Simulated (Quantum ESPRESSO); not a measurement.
# KI (Fm-3m): phonons against volume, part 3 of 8

Wanted: mode Grüneisen parameters of KI and a free-energy fit over volumes.

What experiment has found for this phase:
- volume expansion coefficient 113.7 1e-6/K near room temperature (given in “Descriptors for thermal expansion in solids”, 2017, arXiv:1701.03966)

Quantum ESPRESSO 7.5; DFT PBE, scalar-relativistic, plane waves, GBRV ultrasoft pseudopotentials.

So far. Step 2 (A first coarse run): The start is under 0.12 GPa at this level and looks like an insulator or semiconductor on this mesh. Step 3 (Relaxation): After the last step pw.x solved the final cell once more on a basis chosen for it, which moves the energy without moving the atoms.

### Step 4. Self-consistent run

A tight ground state at this cell gives the energy of this member; its pressure is the stress at this cutoff, which can carry an offset from the finite basis.

File scf.in:

```
&control
   calculation = 'scf'
   prefix = 'x'
   outdir = './tmp'
   pseudo_dir = './pseudo'
   tprnfor = .true.
   tstress = .true.
/
&system
   ibrav = 0
   nat = 2
   ntyp = 2
   ecutwfc = 40.0
   ecutrho = 240.0
   occupations = 'fixed'
   nbnd = 10
/
&electrons
   conv_thr = 1.0d-12
   mixing_beta = 0.7
   electron_maxstep = 100
/
ATOMIC_SPECIES
 K      39.0983  K.upf
 I     126.9045  I.upf
CELL_PARAMETERS angstrom
     0.000000000    3.542442297    3.542442297
     3.542442297    0.000000000    3.542442297
     3.542442297    3.542442297    0.000000000
ATOMIC_POSITIONS crystal
 K      0.000000000   0.000000000   0.000000000
 I      0.500000000   0.500000000   0.500000000
K_POINTS automatic
 6 6 6 0 0 0
```

Started as:

```sh
> OMP_NUM_THREADS=1 mpirun -n 8 pw.x -nk 8 -in scf.in > scf.out
```

The program printed:

```text
[banner, memory and clock lines left out]
Program PWSCF v.7.5

     Message from routine setup:
     using ibrav=0 with symmetry is DISCOURAGED, use correct ibrav instead

     G-vector sticks info

     bravais-lattice index     =            0
     lattice parameter (alat)  =       9.4671  a.u.
     unit-cell volume          =     599.9775 (a.u.)^3
     number of atoms/cell      =            2
     number of atomic types    =            2
     number of electrons       =        16.00
     number of Kohn-Sham states=           10
     kinetic-energy cutoff     =      40.0000  Ry
     charge density cutoff     =     240.0000  Ry
     scf convergence threshold =      1.0E-12
     mixing beta               =       0.7000
     number of iterations used =            8  plain     mixing
     Exchange-correlation= SLA  PW   PBE  PBE
                           (   1   4   3   4   0   0   0)

     celldm(1)=   9.467093  celldm(2)=   0.000000  celldm(3)=   0.000000
     celldm(4)=   0.000000  celldm(5)=   0.000000  celldm(6)=   0.000000

     crystal axes: (cart. coord. in units of alat)
               a(1) = (   0.000000   0.707107   0.707107 )
               a(2) = (   0.707107   0.000000   0.707107 )
               a(3) = (   0.707107   0.707107   0.000000 )

     reciprocal axes: (cart. coord. in units 2 pi/alat)
               b(1) = ( -0.707107  0.707107  0.707107 )
               b(2) = (  0.707107 -0.707107  0.707107 )
               b(3) = (  0.707107  0.707107 -0.707107 )

     PseudoPot. # 1 for K  read from file:
     ./pseudo/K.upf
     Pseudo is Ultrasoft + core correction, Zval =  9.0
     Using radial grid of  841 points,  6 beta functions with:
                l(1) =   0
                l(2) =   0
                l(3) =   1
                l(4) =   1
                l(5) =   2
                l(6) =   2
     Q(r) pseudized with  6 coefficients,  rinner =    1.500   1.500   1.500
                                                       1.500   1.500

     PseudoPot. # 2 for I  read from file:
     ./pseudo/I.upf
     Pseudo is Ultrasoft + core correction, Zval =  7.0
     Using radial grid of  893 points,  6 beta functions with:
                l(1) =   0
                l(2) =   0
                l(3) =   1
                l(4) =   1
                l(5) =   2
                l(6) =   2
     Q(r) pseudized with  8 coefficients,  rinner =    1.500   1.500   1.500
                                                       1.500   1.500

     atomic species   valence    mass     pseudopotential
     K                 9.00    39.09830     K ( 1.00)
     I                 7.00   126.90450     I ( 1.00)

     48 Sym. Ops., with inversion, found

   Cartesian axes

     site n.     atom                  positions (alat units)
         1        K      tau(   1) = (   0.0000000   0.0000000   0.0000000  )
         2        I      tau(   2) = (   0.7071068   0.7071068   0.7071068  )

     number of k points=    16
                       cart. coord. in units 2pi/alat
        k(    1) = (   0.0000000   0.0000000   0.0000000), wk =   0.0092593
        k(    2) = (   0.1178511   0.1178511  -0.1178511), wk =   0.0740741
        k(    3) = (   0.2357023   0.2357023  -0.2357023), wk =   0.0740741
        k(    4) = (  -0.3535534  -0.3535534   0.3535534), wk =   0.0370370
        k(    5) = (   0.2357023   0.0000000  -0.0000000), wk =   0.0555556
        k(    6) = (   0.3535534   0.1178511  -0.1178511), wk =   0.2222222
        k(    7) = (  -0.2357023  -0.4714045   0.4714045), wk =   0.2222222
        k(    8) = (  -0.1178511  -0.3535534   0.3535534), wk =   0.2222222
        k(    9) = (   0.0000000  -0.2357023   0.2357023), wk =   0.1111111
        k(   10) = (   0.4714045   0.0000000  -0.0000000), wk =   0.0555556
        k(   11) = (  -0.1178511  -0.5892557   0.5892557), wk =   0.2222222
        k(   12) = (  -0.0000000  -0.4714045   0.4714045), wk =   0.1111111
        k(   13) = (  -0.7071068   0.0000000   0.0000000), wk =   0.0277778
        k(   14) = (  -0.2357023  -0.4714045   0.7071068), wk =   0.2222222
        k(   15) = (  -0.1178511  -0.3535534   0.5892557), wk =   0.2222222
        k(   16) = (  -0.7071068   0.2357023   0.0000000), wk =   0.1111111

     Dense  grid:    37509 G-vectors     FFT dimensions: (  48,  48,  48)

     Smooth grid:    20395 G-vectors     FFT dimensions: (  40,  40,  40)

     Check: negative core charge=   -0.000002

     Initial potential from superposition of free atoms

     starting charge      15.4965, renormalised to      16.0000
     Starting wfcs are   12 randomized atomic wfcs

     per-process dynamical memory:    40.1 Mb

     Self-consistent Calculation

     iteration #  1     ecut=    40.00 Ry     beta= 0.70
     Davidson diagonalization with overlap
     ethr =  1.00E-02,  avg # of iterations =  5.1

     Threshold (ethr) on eigenvalues was too large:
     Diagonalizing with lowered threshold

     Davidson diagonalization with overlap
     ethr =  5.77E-04,  avg # of iterations =  3.3

     total energy              =    -122.82830536 Ry
     estimated scf accuracy    <       0.08705722 Ry

     iteration #  2     ecut=    40.00 Ry     beta= 0.70
     Davidson diagonalization with overlap
     ethr =  5.44E-04,  avg # of iterations =  2.9

     total energy              =    -122.85683350 Ry
     estimated scf accuracy    <       0.00742284 Ry

     iteration #  3     ecut=    40.00 Ry     beta= 0.70
     Davidson diagonalization with overlap
     ethr =  4.64E-05,  avg # of iterations =  8.9

     total energy              =    -122.85922539 Ry
     estimated scf accuracy    <       0.00077119 Ry

     iteration #  4     ecut=    40.00 Ry     beta= 0.70
     Davidson diagonalization with overlap
     ethr =  4.82E-06,  avg # of iterations =  8.8

     total energy              =    -122.85967706 Ry
     estimated scf accuracy    <       0.00023818 Ry

     iteration #  5     ecut=    40.00 Ry     beta= 0.70
     Davidson diagonalization with overlap
     ethr =  1.49E-06,  avg # of iterations =  3.2

     total energy              =    -122.85967248 Ry
     estimated scf accuracy    <       0.00004021 Ry

     iteration #  6     ecut=    40.00 Ry     beta= 0.70
     Davidson diagonalization with overlap
     ethr =  2.51E-07,  avg # of iterations =  4.4

     total energy              =    -122.85969482 Ry
     estimated scf accuracy    <       0.00001430 Ry

     iteration #  7     ecut=    40.00 Ry     beta= 0.70
     Davidson diagonalization with overlap
     ethr =  8.94E-08,  avg # of iterations =  2.5

     total energy              =    -122.85969779 Ry
     estimated scf accuracy    <       0.00000051 Ry

     iteration #  8     ecut=    40.00 Ry     beta= 0.70
     Davidson diagonalization with overlap
     ethr =  3.17E-09,  avg # of iterations = 11.0

     total energy              =    -122.85969939 Ry
     estimated scf accuracy    <          8.4E-09 Ry

     iteration #  9     ecut=    40.00 Ry     beta= 0.70
     Davidson diagonalization with overlap
     ethr =  5.25E-11,  avg # of iterations = 10.9

     total energy              =    -122.85969941 Ry
     estimated scf accuracy    <       0.00000003 Ry

     iteration # 10     ecut=    40.00 Ry     beta= 0.70
     Davidson diagonalization with overlap
     ethr =  5.25E-11,  avg # of iterations =  2.0

     total energy              =    -122.85969941 Ry
     estimated scf accuracy    <       0.00000002 Ry

     iteration # 11     ecut=    40.00 Ry     beta= 0.70
     Davidson diagonalization with overlap
     ethr =  5.25E-11,  avg # of iterations =  1.2

     total energy              =    -122.85969941 Ry
     estimated scf accuracy    <       0.00000001 Ry

     iteration # 12     ecut=    40.00 Ry     beta= 0.70
     Davidson diagonalization with overlap
     ethr =  5.25E-11,  avg # of iterations =  1.0

     total energy              =    -122.85969941 Ry
     estimated scf accuracy    <       0.00000001 Ry

     iteration # 13     ecut=    40.00 Ry     beta= 0.70
     Davidson diagonalization with overlap
     ethr =  5.25E-11,  avg # of iterations =  2.0

     total energy              =    -122.85969941 Ry
     estimated scf accuracy    <          1.1E-09 Ry

     iteration # 14     ecut=    40.00 Ry     beta= 0.70
     Davidson diagonalization with overlap
     ethr =  6.66E-12,  avg # of iterations =  4.0

     total energy              =    -122.85969941 Ry
     estimated scf accuracy    <          2.9E-10 Ry

     iteration # 15     ecut=    40.00 Ry     beta= 0.70
     Davidson diagonalization with overlap
     ethr =  1.82E-12,  avg # of iterations =  3.1

     total energy              =    -122.85969941 Ry
     estimated scf accuracy    <          3.6E-10 Ry

     iteration # 16     ecut=    40.00 Ry     beta= 0.70
     Davidson diagonalization with overlap
     ethr =  1.82E-12,  avg # of iterations =  2.9

     total energy              =    -122.85969941 Ry
     estimated scf accuracy    <          1.7E-11 Ry

     iteration # 17     ecut=    40.00 Ry     beta= 0.70
     Davidson diagonalization with overlap
     ethr =  1.05E-13,  avg # of iterations =  7.5

     total energy              =    -122.85969941 Ry
     estimated scf accuracy    <          9.7E-12 Ry

     iteration # 18     ecut=    40.00 Ry     beta= 0.70
     Davidson diagonalization with overlap
     ethr =  1.00E-13,  avg # of iterations =  1.1

     total energy              =    -122.85969941 Ry
     estimated scf accuracy    <          8.0E-12 Ry

     iteration # 19     ecut=    40.00 Ry     beta= 0.70
     Davidson diagonalization with overlap
     ethr =  1.00E-13,  avg # of iterations =  2.0

     total energy              =    -122.85969941 Ry
     estimated scf accuracy    <          1.0E-12 Ry

     iteration # 20     ecut=    40.00 Ry     beta= 0.70
     Davidson diagonalization with overlap
     ethr =  1.00E-13,  avg # of iterations =  1.0

     End of self-consistent calculation

          k = 0.0000 0.0000 0.0000 (  2637 PWs)   bands (ev):

   -27.2220 -10.7020 -10.7020 -10.7020  -9.1904   1.3004   1.3004   1.3004
     5.2445   7.8100

          k = 0.1179 0.1179-0.1179 (  2583 PWs)   bands (ev):

   -27.2215 -10.7396 -10.7018 -10.7018  -9.1210   0.8890   1.2120   1.2120
     5.8634   7.7273

          k = 0.2357 0.2357-0.2357 (  2551 PWs)   bands (ev):

   -27.2205 -10.8082 -10.7025 -10.7025  -8.9880   0.2609   1.0478   1.0478
     6.6373   8.3059

          k =-0.3536-0.3536 0.3536 (  2536 PWs)   bands (ev):

   -27.2200 -10.8395 -10.7029 -10.7029  -8.9236   0.0003   0.9711   0.9711
     6.8159   8.9918

          k = 0.2357 0.0000-0.0000 (  2593 PWs)   bands (ev):

   -27.2214 -10.7372 -10.7058 -10.7058  -9.1120   0.8171   1.1929   1.1929
     6.0037   7.2409

          k = 0.3536 0.1179-0.1179 (  2555 PWs)   bands (ev):

   -27.2205 -10.7781 -10.7079 -10.7070  -9.0277   0.4203   1.0171   1.0657
     6.7358   7.2756

          k =-0.2357-0.4714 0.4714 (  2554 PWs)   bands (ev):

   -27.2199 -10.8132 -10.7113 -10.7069  -8.9542   0.1515   0.8459   0.9626
     7.0616   8.3288

          k =-0.1179-0.3536 0.3536 (  2562 PWs)   bands (ev):

   -27.2201 -10.8094 -10.7147 -10.7033  -8.9624   0.2024   0.8641   0.9783
     7.1467   8.2444

          k = 0.0000-0.2357 0.2357 (  2577 PWs)   bands (ev):

   -27.2209 -10.7734 -10.7104 -10.7009  -9.0448   0.5343   1.0596   1.1001
     6.5835   7.5642

          k = 0.4714 0.0000-0.0000 (  2562 PWs)   bands (ev):

   -27.2201 -10.7574 -10.7140 -10.7140  -9.0429   0.3711   1.0142   1.0142
     6.5224   6.9777

          k =-0.1179-0.5893 0.5893 (  2562 PWs)   bands (ev):

   -27.2196 -10.7593 -10.7252 -10.7147  -9.0177   0.3484   0.7888   0.9466
     6.6467   7.5058

          k =-0.0000-0.4714 0.4714 (  2556 PWs)   bands (ev):

   -27.2196 -10.7794 -10.7317 -10.7093  -8.9769   0.3999   0.5585   0.9287
     7.2865   8.2770

          k =-0.7071 0.0000 0.0000 (  2538 PWs)   bands (ev):

   -27.2194 -10.7440 -10.7181 -10.7181  -9.0510   0.3171   0.9390   0.9390
     6.2540   7.0492

          k =-0.2357-0.4714 0.7071 (  2567 PWs)   bands (ev):

   -27.2199 -10.7818 -10.7201 -10.7099  -8.9937   0.3246   0.8394   0.9306
     7.1937   7.5472

          k =-0.1179-0.3536 0.5893 (  2556 PWs)   bands (ev):

   -27.2196 -10.7812 -10.7244 -10.7148  -8.9769   0.3485   0.6720   0.8643
     7.5626   7.9044

          k =-0.7071 0.2357 0.0000 (  2568 PWs)   bands (ev):

   -27.2194 -10.7416 -10.7379 -10.7249  -9.0091   0.4422   0.7468   0.7657
     6.9779   7.6720

     highest occupied, lowest unoccupied level (ev):     1.3004    5.2445

!    total energy              =    -122.85969941 Ry
     estimated scf accuracy    <          1.2E-13 Ry

     The total energy is the sum of the following terms:
     one-electron contribution =     -29.92723143 Ry
     hartree contribution      =      19.36900538 Ry
     xc contribution           =     -57.52768402 Ry
     ewald contribution        =     -54.77378933 Ry

     convergence has been achieved in  20 iterations

     Forces acting on atoms (cartesian axes, Ry/au):

     atom    1 type  1   force =     0.00000000   -0.00000000   -0.00000000
     atom    2 type  2   force =     0.00000000   -0.00000000   -0.00000000

     Total force =     0.000000     Total SCF correction =     0.000000

     Computing stress (Cartesian axis) and pressure

          total   stress  (Ry/bohr**3)                   (kbar)     P=        0.19
   0.00000129  -0.00000000  -0.00000000            0.19       -0.00       -0.00
  -0.00000000   0.00000129   0.00000000           -0.00        0.19        0.00
   0.00000000   0.00000000   0.00000129            0.00        0.00        0.19

     XML data file, charge density, pseudopotentials, collected wavefunctions
```

Run time: 7.8 s. Hardware: 8 MPI ranks of Intel Xeon Platinum 8488C (Sapphire Rapids), shared host; 61 s of CPU time.

On a basis chosen for the relaxed cell the pressure is 0.019 GPa, small enough for phonons.

(Part 3 of 8 ends here.)

[Logs are printed without paths, hosts, clocks, repeated set-up lines and the standing remarks that a program may print on its own settings, such as how far it seeks lower states.]

[Hosts, paths, dates, database ids (printed as entryN), source tags and the programs' standing remarks are cut or masked in the printed files.]

[A step with changed settings may run another functional than the one named; its input shows which.]

[Of the runs on displaced cells, only some may be shown.]
